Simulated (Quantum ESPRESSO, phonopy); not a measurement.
## LiF: highest at Gamma without the LO-TO term against volume, fitted and tested on a withheld row

System: LiF, 1 Li and 1 F in the cell, space group Fm-3m. From the study “LiF (Fm-3m): phonons against volume”.

Method: DFT LDA, scalar-relativistic, plane waves, GBRV ultrasoft pseudopotentials (Quantum ESPRESSO 7.5). Settings shared by all rows: cutoff 45 Ry. The q-mesh is coarse, and the expansion can converge slowly with it.

The table, with one value held back:

| volume (Å³/atom) | highest at Gamma without the LO-TO term (cm⁻¹) |
| --- | --- |
| 7.2586 | 371.02 |
| 7.3709 | 357.28 |
| 7.4831 | ? |
| 7.5954 | 330.30 |
| 7.7076 | 317.33 |
| 7.8573 | 300.27 |

**Question.** Fit the rows given and predict the highest at Gamma without the LO-TO term at volume = 7.4831 Å³/atom.

**Law.** A mode with a constant Grüneisen parameter γ obeys ln ω = const − γ ln V, a straight line in u = ln(V/7.5954). In symbols, ln ω = c0 + c1 u, with highest at Gamma without the LO-TO term in cm⁻¹.

**Fit.** Least squares on 5 rows: the means are -0.005359 for u and 5.81188 for ln ω; the sums about the means are Sxx = 0.004178 and Sxy = -0.0111305. So c1 = Sxy/Sxx = -2.6641 and c0 = 5.81188 − c1 × (-0.005359) = 5.7976.

```
volume (Å³/atom)          u    ln ω  computed      fit  computed − fit
          7.2586  -0.045356  5.9163    371.02  371.829          -0.809
          7.3709  -0.030003  5.8785    357.28  356.927           0.353
          7.5954          0  5.8000    330.30  329.508           0.792
          7.7076   0.014664  5.7599    317.33  316.883           0.447
          7.8573     0.0339  5.7047    300.27  301.053          -0.783
```

The slope gives γ = −c1 = 2.66: the frequency falls as the cell expands.

**Prediction.** At volume = 7.4831 Å³/atom, u = -0.014896, the fit gives ln ω = 5.8373, so the law predicts 342.847 cm⁻¹. The computed value is 343.56 cm⁻¹, 0.713 above the prediction (0.2 % of it). The row lies between fitted rows, so this is an interpolation.

Measured cost of this study's runs, whether or not they are used above (LDA, LiF, cutoff 45 Ry), on shared hosts:

| program | run | atoms | k-mesh | supercell | hardware | runs | wall time |
| --- | --- | --- | --- | --- | --- | --- | --- |
| Quantum ESPRESSO's pw.x | SCF | 2 | 8×8×8 | – | 8 MPI ranks of Arm Neoverse V2 | 1 | 1 s |
| Quantum ESPRESSO's pw.x | cell relaxation | 2 | 10×10×10 | – | 8 MPI ranks of Arm Neoverse V2 | 1 | 2.9 s |
| Quantum ESPRESSO's pw.x | SCF | 2 | 12×12×12 | – | 8 MPI ranks of Arm Neoverse V2 | 6 | 1.3 s each |
| Quantum ESPRESSO's ph.x | phonons by linear response | 2 | 12×12×12 | – | 8 MPI ranks of Arm Neoverse V2 | 6 | 9.3 to 9.4 s each |
| Quantum ESPRESSO's pw.x | SCF | 54 in the unit cell | 3×3×3 | 3×3×3 | 4 MPI ranks of Arm Neoverse V2 | 7 | 3.6 to 3.9 min each |

Each time is that of one step. Some steps read the files of earlier runs, which need not all be listed here.

[Logs are printed without paths, hosts, clocks, repeated set-up lines and the standing remarks that a program may print on its own settings, such as how far it seeks lower states.]

[Hosts, paths, dates, database ids (printed as entryN), source tags and the programs' standing remarks are cut or masked in the printed files.]

[A step with changed settings may run another functional than the one named; its input shows which.]
